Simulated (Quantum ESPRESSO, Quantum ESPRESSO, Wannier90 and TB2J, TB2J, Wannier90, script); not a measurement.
**CrTe: a test of exchange couplings that could not be completed**

Aim: exchange couplings of CrTe from a Wannier model, and a test of them on the energies of other orders.

Method: PBE, plane waves, collinear spins, in Quantum ESPRESSO, Wannier90 and TB2J.

Most raw output is cut from this account.

### 1. The starting structure

It takes space group P6_3/mmc (No. 194, hexagonal). Conventional cell: a = 3.981 Å, b = 3.981 Å, c = 6.211 Å, α = 90.00°, β = 90.00°, γ = 120.00°. Nearest to Cr lie 6 Te at 2.77 Å and 2 Cr at 3.11 Å. Nearest to Te lie 6 Cr at 2.77 Å. Farther neighbours and most contacts between anions are not listed.

The cell is taken from the Crystallography Open Database. 

### 2. The magnetic state

Isotropic couplings come from the two spin channels of a collinear state, so this run has no spin–orbit coupling. It also sets the energy scale for the windows.

Starting order: parallel moments.

File scf.in:

```
&control
  calculation = 'scf', prefix = 'w', outdir = './tmp', pseudo_dir = './pseudo'
/
&system
  ibrav = 0, nat = 4, ntyp = 2
  ecutwfc = 80
  occupations = 'smearing', smearing = 'fd', degauss = 0.003675
  nbnd = 41
  nspin = 2
  starting_magnetization(1) = 0.321
/
&electrons
  conv_thr = 1e-09, mixing_beta = 0.4, mixing_mode = 'plain', electron_maxstep = 100
/
CELL_PARAMETERS angstrom
 3.98100000 0.00000000 0.00000000
 -1.99050000 3.44764713 0.00000000
 0.00000000 0.00000000 6.21100000
ATOMIC_SPECIES
 Cr 1.0 Cr.upf
 Te 1.0 Te.upf
ATOMIC_POSITIONS crystal
 Cr 0.00000000 0.00000000 0.00000000
 Cr 0.00000000 0.00000000 0.50000000
 Te 0.33333333 0.66666667 0.25000000
 Te 0.66666667 0.33333333 0.75000000
K_POINTS automatic
 6 6 4 0 0 0
```

On the command line:

```console
OMP_NUM_THREADS=1 mpirun -n 4 pw.x -nk 4 -in scf.in > scf.out
```

It took 2.9 min on 4 MPI ranks of Arm Neoverse N1, shared host.

This step gave:

| Property | Result |
| --- | --- |
| Fermi energy | 13.68 eV |
| magnetization | 7.51 μB |
| absolute magnetization | 7.96 μB |

Spin moment in the sphere by atom:

| atom | spin moment in the sphere (μB) |
| --- | --- |
| Cr1 | 3.50 |
| Cr2 | 3.50 |
| Te3 | -0.08 |
| Te4 | -0.08 |

The run ends ferromagnetic, in the typed pattern.

### 3. Non-self-consistent run

This interface needs every point of a uniform mesh, without symmetry, and many empty states for the outer window.

File nscf.in:

```
&control
  calculation = 'nscf', prefix = 'w', outdir = './tmp', pseudo_dir = './pseudo', verbosity = 'low'
/
&system
  ibrav = 0, nat = 4, ntyp = 2
  ecutwfc = 80
  occupations = 'smearing', smearing = 'fd', degauss = 0.003675
  nbnd = 50
  nspin = 2
  starting_magnetization(1) = 0.321
  nosym = .true., noinv = .true.
/
&electrons
  conv_thr = 1e-09, mixing_beta = 0.4, mixing_mode = 'plain', electron_maxstep = 100, diago_full_acc = .true.
/
CELL_PARAMETERS angstrom
 3.98100000 0.00000000 0.00000000
 -1.99050000 3.44764713 0.00000000
 0.00000000 0.00000000 6.21100000
ATOMIC_SPECIES
 Cr 1.0 Cr.upf
 Te 1.0 Te.upf
ATOMIC_POSITIONS crystal
 Cr 0.00000000 0.00000000 0.00000000
 Cr 0.00000000 0.00000000 0.50000000
 Te 0.33333333 0.66666667 0.25000000
 Te 0.66666667 0.33333333 0.75000000
K_POINTS crystal
48
 0.0000000000 0.0000000000 0.0000000000 0.02083333
 0.0000000000 0.0000000000 0.3333333333 0.02083333
 0.0000000000 0.0000000000 0.6666666667 0.02083333
 ... (the rest of the uniform mesh)
```

On the command line:

```console
OMP_NUM_THREADS=1 mpirun -n 4 pw.x -nk 4 -in nscf.in > nscf.out
```

Wall time 4.5 min (4 MPI ranks).

### 4. The interface to Wannier90, spin up

Overlaps and projections are written for Wannier90; the same call with spin_component = 'down' serves the other channel.

File pw2wan.in:

```
&inputpp
  outdir = './tmp', prefix = 'w', seedname = 'w_up'
  write_mmn = .true., write_amn = .true., spin_component = 'up'
/
```

On the command line:

```console
OMP_NUM_THREADS=1 mpirun -n 4 pw2wannier90.x -in pw2wan.in > pw2wannier90_up.out
```

Elapsed: 36 s, on 4 MPI ranks.

### 5. A variant

This run tests a mistake that is easy to make.

File w_up.win:

```
num_wann = 19
num_bands = 32
exclude_bands = 1-18
dis_win_max = 23.35
dis_froz_max = 16.68
dis_num_iter = 200
dis_conv_tol = 1e-7
dis_mix_ratio = 0.8
num_iter = 100
conv_tol = 1e-6
conv_window = 4
num_print_cycles = 50
guiding_centres = true
write_hr = true
write_xyz = true
begin projections
f=0.000000,0.000000,0.000000:s;d
f=0.000000,0.000000,0.500000:s;d
f=0.333333,0.666667,0.250000:s;p
f=0.666667,0.333333,0.750000:s;p
end projections
begin unit_cell_cart
ang
 3.98100000 0.00000000 0.00000000
 -1.99050000 3.44764713 0.00000000
 0.00000000 0.00000000 6.21100000
end unit_cell_cart
begin atoms_frac
Cr 0.00000000 0.00000000 0.00000000
Cr 0.00000000 0.00000000 0.50000000
Te 0.33333333 0.66666667 0.25000000
Te 0.66666667 0.33333333 0.75000000
end atoms_frac
mp_grid = 4 4 3
begin kpoints
 0.0000000000 0.0000000000 0.0000000000
 0.0000000000 0.0000000000 0.3333333333
 0.0000000000 0.0000000000 0.6666666667
 ... (the rest of the uniform mesh)
end kpoints
```

On the command line:

```console
OMP_NUM_THREADS=1 wannier90.x w_up > wannier90_bad.out
```

The run ended with an error.

The program's message: “w_up.amn has too many projections to be used without selecting a subset”

The fault put into the input: num_wann against the projections.

The number of functions must equal the number of projections that were written, unless a subset of them is selected.

### 6. Wannier90, spin up

Wannier90 first disentangles the subspace, then fixes the gauge.

w_up.win: that of step 5 with these lines changed.

```diff
@@ -1,2 +1,2 @@
-num_wann = 19
+num_wann = 20
 num_bands = 32
```

On the command line:

```console
OMP_NUM_THREADS=1 mpirun -n 4 wannier90.x w_up > wannier90_up.out
```

This step gave:

* gauge-invariant spread: 28.53 Å²
* diagonal spread: 2.619 Å²
* off-diagonal spread: 34.50 Å²
* total spread: 65.65 Å²

Interpolated by postw90 (geninterp) along a path through the zone, the model misses the run's bands near the Fermi energy by 114 meV r.m.s. (644 meV at most).

### 7. Subspace and localisation, spin down

w_dn.win is the same file as w_up.win; the overlaps are those of the other spin channel.

On the command line:

```console
OMP_NUM_THREADS=1 mpirun -n 4 wannier90.x w_dn > wannier90_dn.out
```

Numbers from this step:

| Item | Value |
| --- | --- |
| gauge-invariant spread | 30.40 Å² |
| diagonal spread | 0.3179 Å² |
| off-diagonal spread | 9.721 Å² |
| total spread | 40.43 Å² |

Interpolated by postw90 (geninterp) along a path through the zone, the model misses the run's bands near the Fermi energy by 45 meV r.m.s. (269 meV at most).

### 8. Couplings by TB2J

On the command line:

```console
OMP_NUM_THREADS=1 wann2J.py --posfile POSCAR --efermi 13.6833 --kmesh 7 7 5 --elements Cr --prefix_up w_up --prefix_down w_dn --emin -14.9 --nz 60 --rcut 8 --np 1 --output_path TB2J_results > tb2j.out
```

The first shells as TB2J gives them (meV; mean, least and largest), not tested:

| pair | distance (Å) | pairs | mean | least | largest |
| --- | --- | --- | --- | --- | --- |
| Cr-Cr | 3.106 | 4 | -22.0 | -28.6 | -15.4 |
| Cr-Cr | 3.981 | 12 | -0.0257 | -3.88 | 1.85 |
| Cr-Cr | 5.049 | 24 | -1.29 | -3.15 | 0.984 |
| Cr-Cr | 6.211 | 4 | 1.74 | 1.63 | 1.84 |
| Cr-Cr | 6.895 | 12 | -0.182 | -0.444 | 0.0706 |

### 9. Order ferro ++

File order.in:

```
&control
  calculation = 'scf', prefix = 'w', outdir = './tmp', pseudo_dir = './pseudo'
/
&system
  ibrav = 0, nat = 4, ntyp = 2
  ecutwfc = 80
  occupations = 'smearing', smearing = 'fd', degauss = 0.003675
  nspin = 2
  starting_magnetization(1) = 0.321
/
&electrons
  conv_thr = 1e-07, mixing_beta = 0.25, mixing_mode = 'local-TF', electron_maxstep = 100
/
CELL_PARAMETERS angstrom
 3.98100000 0.00000000 0.00000000
 -1.99050000 3.44764713 0.00000000
 0.00000000 0.00000000 6.21100000
ATOMIC_SPECIES
 Cr 1.0 Cr.upf
 Te 1.0 Te.upf
ATOMIC_POSITIONS crystal
 Cr 0.00000000 0.00000000 0.00000000
 Cr 0.00000000 0.00000000 0.50000000
 Te 0.33333333 0.66666667 0.25000000
 Te 0.66666667 0.33333333 0.75000000
K_POINTS automatic
 9 9 5 0 0 0
```

On the command line:

```console
OMP_NUM_THREADS=1 mpirun -n 4 pw.x -nk 4 -in order.in > order.out
```

The job ended after 4 min (4 MPI ranks).

The run ends ferromagnetic, with a largest moment of 3.47 μB and 0.001 eV an atom from the first run.

### 10. Order antiferro +−

order.in: that of step 9 with these lines changed.

```diff
@@ -4,3 +4,3 @@
 &system
-  ibrav = 0, nat = 4, ntyp = 2
+  ibrav = 0, nat = 4, ntyp = 3
   ecutwfc = 80
@@ -9,2 +9,3 @@
   starting_magnetization(1) = 0.321
+  starting_magnetization(2) = -0.321
 /
@@ -18,7 +19,8 @@
 ATOMIC_SPECIES
- Cr 1.0 Cr.upf
+ Cr1 1.0 Cr.upf
+ Cr2 1.0 Cr.upf
  Te 1.0 Te.upf
 ATOMIC_POSITIONS crystal
- Cr 0.00000000 0.00000000 0.00000000
- Cr 0.00000000 0.00000000 0.50000000
+ Cr1 0.00000000 0.00000000 0.00000000
+ Cr2 0.00000000 0.00000000 0.50000000
  Te 0.33333333 0.66666667 0.25000000
```

The job ended after 5.6 min (4 MPI ranks).

The run ends antiferromagnetic, with a largest moment of 3.27 μB and 0.036 eV an atom from the first run.

### 11. Order antiferro q=(0,1/2,0) +−+−

order.in: that of step 10 with these lines changed.

```diff
@@ -4,3 +4,3 @@
 &system
-  ibrav = 0, nat = 4, ntyp = 3
+  ibrav = 0, nat = 8, ntyp = 3
   ecutwfc = 80
@@ -16,3 +16,3 @@
  3.98100000 0.00000000 0.00000000
- -1.99050000 3.44764713 0.00000000
+ -3.98100000 6.89529427 0.00000000
  0.00000000 0.00000000 6.21100000
@@ -24,6 +24,10 @@
  Cr1 0.00000000 0.00000000 0.00000000
- Cr2 0.00000000 0.00000000 0.50000000
- Te 0.33333333 0.66666667 0.25000000
- Te 0.66666667 0.33333333 0.75000000
+ Cr2 0.00000000 0.50000000 0.00000000
+ Cr1 0.00000000 0.00000000 0.50000000
+ Cr2 0.00000000 0.50000000 0.50000000
+ Te 0.33333333 0.33333333 0.25000000
+ Te 0.33333333 0.83333333 0.25000000
+ Te 0.66666667 0.16666667 0.75000000
+ Te 0.66666667 0.66666667 0.75000000
 K_POINTS automatic
- 9 9 5 0 0 0
+ 10 5 5 0 0 0
```

Run time: 29 min. Hardware: 4 MPI ranks; 1.9 h of CPU time.

The run ends antiferromagnetic, with a largest moment of 3.35 μB and 0.040 eV an atom from the first run.

### 12. What came out

```
test of the couplings : not completed
```

**Reading.** The Wannier model misses the run's bands near the Fermi energy by more than the limits of 50 meV r.m.s. or 400 meV, so its couplings aren't tested.

[Logs and program files are shortened in this print: banners, set-up blocks, solver, clock and traceback lines can be left out without a mark of their own.]

[Logs are printed without paths, hosts, clocks, repeated set-up lines and the standing remarks that a program may print on its own settings, such as how far it seeks lower states.]

[Hosts, paths, dates, database ids (printed as entryN), source tags and the programs' standing remarks are cut or masked in the printed files.]

[Where a cell is said to come from a database of computed structures, the database is the Materials Project.]

[Lattice constants of own cells that a recipe calls measured were typed without a cited source.]

[This study's Quantum ESPRESSO runs used version 7.5.]
